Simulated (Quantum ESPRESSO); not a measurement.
# Core-hole calculation of the S K edge in Nd2SO2 (P-3m1)

What does one-electron theory with a core hole give for the S K edge of Nd2SO2 (P-3m1)?

Method: X-ray absorption near-edge structure, plane-wave PAW LDA, one-electron final states by a Lanczos continued fraction, without spin-orbit coupling, in Quantum ESPRESSO 7.5.

## (1) Set-up

Symmetry: P-3m1, No. 164, trigonal system. The conventional cell has a = 3.946 Å, b = 3.946 Å, c = 6.790 Å, α = 90.00°, β = 90.00°, γ = 120.00°. Nd has 4 O at 2.33 to 2.38 Å and 3 S at 3.01 Å nearest. Nearest to S lie 6 Nd at 3.01 Å. Nearest to O lie 4 Nd at 2.33 to 2.38 Å. Farther neighbours and most contacts between anions are not listed.

## (2) The field without a hole

A plain self-consistent run shows whether there is a gap, which decides the set-up of the core-hole run.

File scf.in:

```
&control
   calculation='scf', prefix='x', pseudo_dir='../pp', outdir='tmp', tprnfor=.true.
/
&system
   ibrav=0, nat=5, ntyp=3, nbnd=24
   ecutwfc=47, ecutrho=360
   occupations='smearing', smearing='mv', degauss=0.015
/
&electrons
   conv_thr=5.0e-08, electron_maxstep=120
   mixing_beta=0.5
/
ATOMIC_SPECIES
Nd 1.0 Nd.lda-spdn-kjpaw.UPF
S3 1.0 S.lda-nl-kjpaw.UPF
O 1.0 O.lda-n-kjpaw.UPF
CELL_PARAMETERS angstrom
  3.94600000 0.00000000 0.00000000
  -1.97300000 3.41733624 0.00000000
  0.00000000 0.00000000 6.79000000
ATOMIC_POSITIONS crystal
Nd   0.66666667 0.33333333 0.71000000
Nd   0.33333333 0.66666667 0.29000000
S3   0.00000000 0.00000000 0.00000000
O    0.66666667 0.33333333 0.36000000
O    0.33333333 0.66666667 0.64000000
K_POINTS automatic
8 8 4 0 0 0
```

File Nd.lda-spdn-kjpaw.ld1.in:

```
&input
   title='Nd', zed=60., rel=1, iswitch=3, dft='PZ',
   config='[Xe] 4f3.0 5d1.0 6s1.5 6p0.5'
/
&inputp
   file_pseudopw='Nd.lda-spdn-kjpaw.UPF', author='',
   lpaw=.true.,
   pseudotype=3,
   lloc=-1,
   rcloc=2.0,
   which_augfun='PSQ',
   rmatch_augfun_nc=.true.,
   nlcc=.true.,
   new_core_ps=.true.,
   rcore=1.1,
   tm=.true.,
   lgipaw_reconstruction=.true., use_paw_as_gipaw=.true.
/
6
5S  1  0  2.00  0.00  1.40  1.70  0.0
6S  2  0  1.50  0.00  1.40  1.70  0.0
5P  2  1  6.00  0.00  1.40  1.90  0.0
6P  3  1  0.50  0.00  1.40  1.90  0.0
5D  3  2  1.00  0.00  1.40  1.80  0.0
5D  3  2  0.00  2.00  1.40  1.80  0.0
```

File S.lda-nl-kjpaw.ld1.in:

```
&input
   title='S', zed=16., rel=1, iswitch=3, dft='PZ',
   config='[Ne] 3s2 3p4 3d-1'
/
&inputp
   file_pseudopw='S.lda-nl-kjpaw.UPF', author='',
   lpaw=.true.,
   pseudotype=3,
   lloc=2,
   which_augfun='PSQ',
   rmatch_augfun_nc=.true.,
   nlcc=.true.,
   new_core_ps=.true.,
   rcore=1.5,
   tm=.true.,
   lgipaw_reconstruction=.true., use_paw_as_gipaw=.true.
/
5
3S  1  0  2.00  0.00  1.50  1.70  0.0
3S  1  0  0.00  6.00  1.50  1.70  0.0
3P  2  1  4.00  0.00  1.50  1.70  0.0
3P  2  1  0.00  3.00  1.50  1.70  0.0
3D  3  2  0.00  1.50  1.60  1.60  0.0
```

File O.lda-n-kjpaw.ld1.in:

```
&input
   title='O', zed=8., rel=1, iswitch=3, dft='PZ',
   config='[He] 2s2 2p4'
/
&inputp
   file_pseudopw='O.lda-n-kjpaw.UPF', author='',
   lpaw=.true.,
   pseudotype=3,
   lloc=-1,
   rcloc=1.1,
   which_augfun='PSQ',
   rmatch_augfun_nc=.true.,
   nlcc=.true.,
   new_core_ps=.true.,
   rcore=0.7,
   tm=.true.,
   lgipaw_reconstruction=.true., use_paw_as_gipaw=.true.
/
4
2S  1  0  2.00  0.00  1.00  1.30  0.0
2S  1  0  0.00  1.00  1.00  1.30  0.0
2P  2  1  4.00  0.00  0.90  1.35  0.0
2P  2  1  0.00  0.05  0.90  1.35  0.0
```

The run is started by

```
> OMP_NUM_THREADS=1 mpirun --oversubscribe --bind-to none -np 4 pw.x -nk 4 -in scf.in > scf.out
```

The log of the run:

```text
     [... banner and references ...]
using ibrav=0 with symmetry is DISCOURAGED, use correct ibrav instead

     G-vector sticks info
     --------------------

     Using Slab Decomposition

     bravais-lattice index     =            0
     lattice parameter (alat)  =       7.4569  a.u.
     unit-cell volume          =     617.8900 (a.u.)^3
     number of atoms/cell      =            5
     number of atomic types    =            3
     number of electrons       =        40.00
     number of Kohn-Sham states=           24
     kinetic-energy cutoff     =      47.0000  Ry
     charge density cutoff     =     360.0000  Ry
     scf convergence threshold =      5.0E-08
     mixing beta               =       0.5000
     number of iterations used =            8  plain     mixing
     Exchange-correlation= SLA  PZ   NOGX NOGC
                           (   1   1   0   0   0   0   0)

     celldm(1)=   7.456859  celldm(2)=   0.000000  celldm(3)=   0.000000
     celldm(4)=   0.000000  celldm(5)=   0.000000  celldm(6)=   0.000000

     crystal axes: (cart. coord. in units of alat)
               a(1) = (   1.000000   0.000000   0.000000 )
               a(2) = (  -0.500000   0.866025   0.000000 )
               a(3) = (   0.000000   0.000000   1.720730 )

     reciprocal axes: (cart. coord. in units 2 pi/alat)
               b(1) = (  1.000000  0.577350 -0.000000 )
               b(2) = (  0.000000  1.154701  0.000000 )
               b(3) = (  0.000000 -0.000000  0.581149 )

     PseudoPot. #1 for Nd:     Pseudo is Projector augmented-wave + core cor, Zval = 11.0

     ../pp/S.lda-nl-kjpaw.UPF
     Pseudo is Projector augmented-wave + core cor, Zval =  6.0
     Shape of augmentation charge: PSQ
     Using radial grid of 1151 points,  4 beta functions with:
                l(1) =   0
                l(2) =   0
                l(3) =   1
                l(4) =   1
     Q(r) pseudized with 0 coefficients

     ../pp/O.lda-n-kjpaw.UPF
     Pseudo is Projector augmented-wave + core cor, Zval =  6.0
     Shape of augmentation charge: PSQ
     Using radial grid of 1095 points,  4 beta functions with:
                l(1) =   0
                l(2) =   0
                l(3) =   1
                l(4) =   1
     Q(r) pseudized with 0 coefficients

     atomic species   valence    mass     pseudopotential
     Nd               11.00     1.00000     Nd( 1.00)
     S3                6.00     1.00000     S ( 1.00)
     O                 6.00     1.00000     O ( 1.00)

     12 Sym. Ops., with inversion, found

   Cartesian axes

     site n.     atom                  positions (alat units)
         1        Nd     tau(   1) = (   0.5000000   0.2886751   1.2217182  )
         2        Nd     tau(   2) = (  -0.0000000   0.5773503   0.4990117  )
         3        S3     tau(   3) = (   0.0000000   0.0000000   0.0000000  )
         4        O      tau(   4) = (   0.5000000   0.2886751   0.6194627  )
         5        O      tau(   5) = (  -0.0000000   0.5773503   1.1012671  )

     number of k points=    35  Marzari-Vanderbilt smearing, width (Ry)=  0.0150
                       cart. coord. in units 2pi/alat
        k(    1) = (   0.0000000   0.0000000   0.0000000), wk =   0.0078125
        k(    2) = (   0.0000000   0.0000000   0.1452872), wk =   0.0156250
        k(    3) = (   0.0000000   0.0000000  -0.2905744), wk =   0.0078125
        k(    4) = (   0.0000000   0.1443376   0.0000000), wk =   0.0468750
        k(    5) = (   0.0000000   0.1443376   0.1452872), wk =   0.0468750
[...]
k(   33) = (   0.0000000   0.4330127  -0.1452872), wk =   0.0468750
        k(   34) = (  -0.1250000   0.3608439  -0.1452872), wk =   0.0937500
        k(   35) = (  -0.1250000   0.5051815  -0.1452872), wk =   0.0937500

     Dense  grid:    71261 G-vectors     FFT dimensions: (  45,  45,  80)

     Smooth grid:    26913 G-vectors     FFT dimensions: (  36,  36,  60)
[...]
ethr =  2.30E-07,  avg # of iterations =  6.8

     total energy              =   -1117.12934664 Ry
     estimated scf accuracy    <       0.00002419 Ry

     iteration #  8     ecut=    47.00 Ry     beta= 0.50
     Davidson diagonalization with overlap
     ethr =  6.05E-08,  avg # of iterations =  4.3

     total energy              =   -1117.12933350 Ry
     estimated scf accuracy    <       0.00004560 Ry

     iteration #  9     ecut=    47.00 Ry     beta= 0.50
     Davidson diagonalization with overlap
     ethr =  6.05E-08,  avg # of iterations =  3.5

     total energy              =   -1117.12933680 Ry
     estimated scf accuracy    <       0.00000388 Ry

     iteration # 10     ecut=    47.00 Ry     beta= 0.50
     Davidson diagonalization with overlap
     ethr =  9.71E-09,  avg # of iterations =  4.7

     End of self-consistent calculation

          k = 0.0000 0.0000 0.0000 (  3359 PWs)   bands (ev):

   -27.0024 -26.8988  -9.6084  -8.0331  -8.0331  -7.9927  -7.8765  -7.8765
    -7.2978  -6.3681  -1.1863   5.5873   5.5873   5.7317   5.7317   6.0397
     6.3465   8.6673   9.2639   9.2639  11.8723  13.2118  13.2118  13.7165

          k = 0.0000 0.0000 0.1453 (  3340 PWs)   bands (ev):

   -27.0003 -26.9009  -9.5824  -8.0666  -8.0311  -8.0311  -7.8785  -7.8785
    -7.3099  -6.2835  -1.2396   5.5125   5.5125   5.7909   5.7909   5.9238
[...]
k = 0.0000 0.0000-0.2906 (  3376 PWs)   bands (ev):

[...]
k = 0.0000 0.1443 0.0000 (  3332 PWs)   bands (ev):

[...]
k = 0.0000 0.1443 0.1453 (  3345 PWs)   bands (ev):

[...]
k = 0.0000 0.1443-0.2906 (  3350 PWs)   bands (ev):

[...]
k = 0.0000 0.2887 0.0000 (  3354 PWs)   bands (ev):

[...]
k = 0.0000 0.2887-0.2906 (  3364 PWs)   bands (ev):

[...]
k = 0.0000 0.4330-0.2906 (  3368 PWs)   bands (ev):

[...]
k = 0.0000-0.5774 0.0000 (  3378 PWs)   bands (ev):

[...]
k = 0.0000-0.5774 0.1453 (  3368 PWs)   bands (ev):

[...]
k = 0.0000-0.5774-0.2906 (  3348 PWs)   bands (ev):

[...]
k = 0.1250 0.2165-0.2906 (  3364 PWs)   bands (ev):

[...]
k = 0.2500 0.4330 0.1453 (  3372 PWs)   bands (ev):

[...]
k = 0.2500 0.5774 0.0000 (  3358 PWs)   bands (ev):

[...]
k = 0.2500 0.5774 0.1453 (  3361 PWs)   bands (ev):

[...]
k = 0.0000 0.1443-0.1453 (  3345 PWs)   bands (ev):

[...]
k = 0.0000 0.2887-0.1453 (  3362 PWs)   bands (ev):

[...]
k = 0.0000 0.4330-0.1453 (  3369 PWs)   bands (ev):

[...]
k =-0.1250 0.3608-0.1453 (  3365 PWs)   bands (ev):

[...]
k =-0.1250 0.5052-0.1453 (  3367 PWs)   bands (ev):

   -26.9130 -26.8798 -10.1269  -9.9982  -8.3351  -8.1462  -8.0556  -7.9355
    -5.5186  -5.2915  -1.0357   5.3393   6.0931   6.2143   6.3156   6.6214
     7.2913   7.9787   8.0058   8.4981  12.1139  13.6370  14.0855  14.6547

     the Fermi energy is    10.2926 ev

!    total energy              =   -1117.12933817 Ry
     total all-electron energy =    -39565.031140 Ry
     estimated scf accuracy    <       0.00000003 Ry
     smearing contrib. (-TS)   =       0.00000000 Ry
     internal energy E=F+TS    =   -1117.12933817 Ry

     The total energy is F=E-TS. E is the sum of the following terms:
     one-electron contribution =     -37.78032376 Ry
     hartree contribution      =      43.74924165 Ry
     xc contribution           =    -156.69952952 Ry
     ewald contribution        =    -181.52596217 Ry
     one-center paw contrib.   =    -784.87276437 Ry

     convergence has been achieved in  10 iterations

     Forces acting on atoms (cartesian axes, Ry/au):

     atom    1 type  1   force =     0.00000000    0.00000000    0.04714426
     atom    2 type  1   force =    -0.00000000   -0.00000000   -0.04714426
     atom    3 type  2   force =    -0.00000000    0.00000000    0.00000000
     atom    4 type  3   force =    -0.00000000   -0.00000000    0.03712758
     atom    5 type  3   force =     0.00000000   -0.00000000   -0.03712758

     Total force =     0.084865     Total SCF correction =     0.000121

     XML data file, charge density, pseudopotentials, collected wavefunctions

=------------------------------------------------------------------------------=
   JOB DONE.
=------------------------------------------------------------------------------=
```

Wall time 9.5 s (4 MPI ranks of AMD EPYC 9R45, shared host); peak memory 0.16 GiB; 37 s of CPU time.

Absorbing atoms carry a label of their own (element plus a letter or digit), as the spectrum program needs them as separate species.

The mesh shows a gap of 2.00 eV, so the hole is first treated in a charged cell, without the excited electron.

## (3) Spectrum without a core hole, S atom 3

Without a hole the spectrum is the empty density of states of the right symmetry on the absorber, weighted by matrix elements. It needs only the small cell and serves as the baseline.

The absorber has 6 Nd at 3.01 Å (distorted octahedral, site symmetry -3m).

File xspectra.in:

```
&input_xspectra
   calculation='xanes_dipole', edge='K'
   prefix='x', outdir='tmp', xiabs=2, xe0=10.4026
   xonly_plot=.false., x_save_file='xanes.sav'
   xniter=3000, xcheck_conv=20, xerror=0.005
   xcoordcrys=.false., xepsilon(1)=1, xepsilon(2)=0, xepsilon(3)=0
/
&plot
   xnepoint=413, xemin=-10, xemax=45, terminator=.true., cut_occ_states=.true.
   xgamma=0.4
/
&pseudos
   filecore='../S.wfc'
/
&cut_occ
   cut_desmooth=0.1, cut_stepl=0.05, cut_stepu=0.05, cut_ierror=1e-5
/
7 7 4 0 0 0
```

The run is started by

```
> OMP_NUM_THREADS=1 mpirun --oversubscribe --bind-to none -np 4 xspectra.x -nk 4 -in xspectra.in > xspectra.out
```

The log of the run:

```text
     [... banner and references ...]
Reading input_file

     calculation: xanes_dipole

     xepsilon  [cartesian coordinates]:   1.000000   0.000000   0.000000

     xonly_plot: FALSE
        => complete calculation: Lanczos + spectrum plot

     filecore (core-wavefunction file): ../S.wfc

     main plot parameters:
        cut_occ_states: TRUE
        gamma_mode:  constant
        -> using xgamma [eV]:  0.40
        xemin [eV]: -10.00
        xemax [eV]:  45.00
        xnepoint:  413
        xe0 [eV]:  10.402600 (energy zero read in input file)

[...]
Results of STEP 1 successfully written in x_save_file
     x_save_file name:
     ->  xanes.sav
     x_save_file version:  2

     ... End STEP 1 ...

     ... Begin STEP 2 ...

     The spectrum is calculated using the following parameters:
        xe0 [eV]:   10.4026
        the occupied states are elimintate from the spectrum
        xemin [eV]: -10.00
        xemax [eV]:  45.00
        xnepoint:  413
        constant broadening parameter [eV]:    0.400
        Core level energy [eV]:  -2472.
         (from electron binding energy of neutral atoms in X-ray data booklet)

     Cross-section successfully written in xanes.dat

     ... End STEP 2 ...

                                END JOB XSpectra
```

Elapsed: 38 s, on 4 MPI ranks; peak memory 0.13 GiB.

The S K spectrum, S atom 3, no core hole (energy from the lowest empty level; intensity scaled to a mean of 1 over the first 20 eV; the points at xe0, where the cut of filled states can leave a spike, are interpolated; polarised curves are means over the symmetry-equivalent atoms):

```tsv
E (eV)	isotropic	ε ⊥ c	ε ∥ c
-2.0	0.04	0.04	0.04
-1.0	0.05	0.05	0.06
0.0	0.09	0.08	0.11
1.0	0.19	0.17	0.22
2.0	0.47	0.52	0.38
3.0	0.89	0.94	0.79
4.0	1.16	1.23	1.01
5.0	1.51	1.27	1.99
6.0	1.68	1.54	1.96
7.0	1.35	1.18	1.70
8.0	1.48	1.47	1.50
9.0	1.27	1.45	0.90
10.0	1.30	1.36	1.19
11.0	0.78	0.86	0.61
12.0	0.87	0.95	0.71
13.0	0.84	0.79	0.93
14.0	0.92	0.72	1.32
15.0	1.02	0.90	1.25
16.0	1.00	0.99	1.02
17.0	0.90	0.96	0.79
18.0	0.89	0.98	0.71
19.0	0.85	0.82	0.92
20.0	0.96	0.97	0.94
21.0	0.95	0.81	1.23
22.0	0.99	0.97	1.04
23.0	0.84	0.80	0.92
24.0	0.76	0.80	0.68
25.0	0.83	0.90	0.67
26.0	0.74	0.86	0.51
27.0	0.67	0.76	0.49
28.0	0.93	1.04	0.70
29.0	1.11	1.34	0.65
30.0	1.23	1.28	1.14
31.0	1.20	1.03	1.53
32.0	1.16	0.83	1.82
```

Main maxima below 24 eV (height): 5.8 eV (1.72), 7.7 eV (1.63), 9.7 eV (1.41), 15.4 eV (1.09), 20.2 eV (0.97) and 21.6 eV (1.06). A K edge sees empty p states on the absorber.

## (4) Another broadening

The final state's lifetime shortens with energy, so measured features broaden above the edge; the saved Lanczos coefficients are redrawn with a width that grows.

File xspectra_plot.in:

```
&input_xspectra
   calculation='xanes_dipole', edge='K'
   prefix='x', outdir='tmp', xiabs=2, xe0=10.4026
   xonly_plot=.true., x_save_file='xanes.sav'
   xniter=3000, xcheck_conv=20, xerror=0.005
   xcoordcrys=.false., xepsilon(1)=1, xepsilon(2)=0, xepsilon(3)=0
/
&plot
   xnepoint=413, xemin=-10, xemax=45, terminator=.true., cut_occ_states=.true.
   gamma_mode='variable', gamma_energy(1)=4, gamma_energy(2)=25, gamma_value(1)=0.3, gamma_value(2)=2.5
/
&pseudos
   filecore='../S.wfc'
/
&cut_occ
   cut_desmooth=0.1, cut_stepl=0.05, cut_stepu=0.05, cut_ierror=1e-5
/
7 7 4 0 0 0
```

The run is started by

```
> OMP_NUM_THREADS=1 xspectra.x -in xspectra_plot.in > xspectra_plot.out
```

The log of the run:

```text
     [... banner and references ...]
Reading input_file
     -------------------------------------------------------------------------

     calculation: xanes_dipole

     xonly_plot: TRUE
        => only the spectrum plot

     main plot parameters:
        cut_occ_states: TRUE
        gamma_mode:  variable
        -> first, constant up to point ( 4.00, 0.30) [eV]
        -> then, linear up to point (25.00, 2.50) [eV]
        -> finally, constant up to xemax
        xemin [eV]: -10.00
        xemax [eV]:  45.00
        xnepoint:  413
[...]
xemin [eV]: -10.00
        xemax [eV]:  45.00
        xnepoint:  413
        energy-dependent broadening parameter:
         -> first, constant up to point ( 4.00, 0.30) [eV]
         -> then, linear up to point (25.00, 2.50) [eV]
         -> finally, constant up to xemax
        Core level energy [eV]:  -2472.
         (from electron binding energy of neutral atoms in X-ray data booklet)

     Cross-section successfully written in xanes.dat

     -------------------------------------------------------------------------
                                END JOB XSpectra
     -------------------------------------------------------------------------
[key lines of the parts left out:]
Fermi level [eV]:   9.4013
```

It took 4.5 s on 1 MPI rank; peak memory 0.05 GiB.

With a Lorentzian half width 0.3 eV up to 4 eV, rising linearly to 2.5 eV at 25 eV (counted from xe0, 1.0 eV below the zero used here), the maxima are 5.7 eV (1.63), 7.6 eV (1.46) and 15.3 eV (0.96).

## (5) Supercell without a hole, the energy reference

The photon energy needs a difference of total energies, so the cell and mesh of the coming hole run are first run without a hole.

File scf.in:

```
&control
   calculation='scf', prefix='x', pseudo_dir='../pp', outdir='tmp', tprnfor=.true.
/
&system
   ibrav=0, nat=15, ntyp=3, nbnd=64
   ecutwfc=47, ecutrho=360
   occupations='fixed'
/
&electrons
   conv_thr=1.5e-07, electron_maxstep=120
   mixing_beta=0.5
/
ATOMIC_SPECIES
Nd 1.0 Nd.lda-spdn-kjpaw.UPF
S 1.0 S.lda-nl-kjpaw.UPF
O 1.0 O.lda-n-kjpaw.UPF
CELL_PARAMETERS angstrom
  0.00000000 0.00000000 6.79000000
  0.00000000 6.83467249 0.00000000
  -5.91900000 -3.41733624 0.00000000
ATOMIC_POSITIONS crystal
Nd   0.71000000 0.00000000 0.66666667
Nd   0.71000000 0.33333333 0.33333333
Nd   0.71000000 0.66666667 0.00000000
Nd   0.29000000 0.33333333 0.00000000
Nd   0.29000000 0.66666667 0.66666667
Nd   0.29000000 0.00000000 0.33333333
S    0.00000000 0.00000000 0.00000000
S    0.00000000 0.33333333 0.66666667
S    0.00000000 0.66666667 0.33333333
O    0.36000000 0.00000000 0.66666667
O    0.36000000 0.33333333 0.33333333
O    0.36000000 0.66666667 0.00000000
O    0.64000000 0.33333333 0.00000000
O    0.64000000 0.66666667 0.66666667
O    0.64000000 0.00000000 0.33333333
K_POINTS automatic
3 3 3 0 0 0
```

The run is started by

```
> OMP_NUM_THREADS=1 mpirun --oversubscribe --bind-to none -np 4 pw.x -nk 4 -in scf.in > scf.out
```

The log of the run:

```text
     [... banner and references ...]
[banner, memory and clock lines left out]
Found identity + (  0.0000  0.3333 -0.3333) symmetry
     This is a supercell, fractional translations are disabled
     using ibrav=0 with symmetry is DISCOURAGED, use correct ibrav instead

     G-vector sticks info

     bravais-lattice index     =            0
     lattice parameter (alat)  =      12.8312  a.u.
     unit-cell volume          =    1853.6700 (a.u.)^3
     number of atoms/cell      =           15
[...]
Forces acting on atoms (cartesian axes, Ry/au):

     atom    1 type  1   force =     0.00000023    0.00000013    0.04725956
     atom    2 type  1   force =    -0.00000023    0.00000013    0.04725956
     atom    3 type  1   force =    -0.00000000   -0.00000027    0.04725956
[...]
atom   14 type  3   force =    -0.00000088    0.00000051   -0.03715671
     atom   15 type  3   force =     0.00000088    0.00000051   -0.03715671

     Total force =     0.147257     Total SCF correction =     0.000503

     XML data file, charge density, pseudopotentials, collected wavefunctions
[key lines of the parts left out:]
!    total energy              =   -3351.38798452 Ry
convergence has been achieved in  16 iterations
```

The job ended after 31 s (4 MPI ranks; peak memory 0.4 GiB; 2.1 min of CPU time).

Reference energy: -1614929.016 eV with the cores included.

(Part 1 of 4 ends here.)

[Banner, clock and machine lines of the logs are left out without a mark of their own.]

[Logs are printed without paths, hosts, clocks, repeated set-up lines and the standing remarks that a program may print on its own settings, such as how far it seeks lower states.]

[Hosts, paths, dates, database ids (printed as entryN), source tags and the programs' standing remarks are cut or masked in the printed files.]

[Lists of maxima count a maximum above −3 eV only where it reaches 4 % of the highest in the window and stands out from its surroundings by 2 % of it (1.5 % where it reaches 55 %); shoulders and weaker maxima are passed over, and of the rest the first, up to two pre-edge ones and the few strongest are named.]
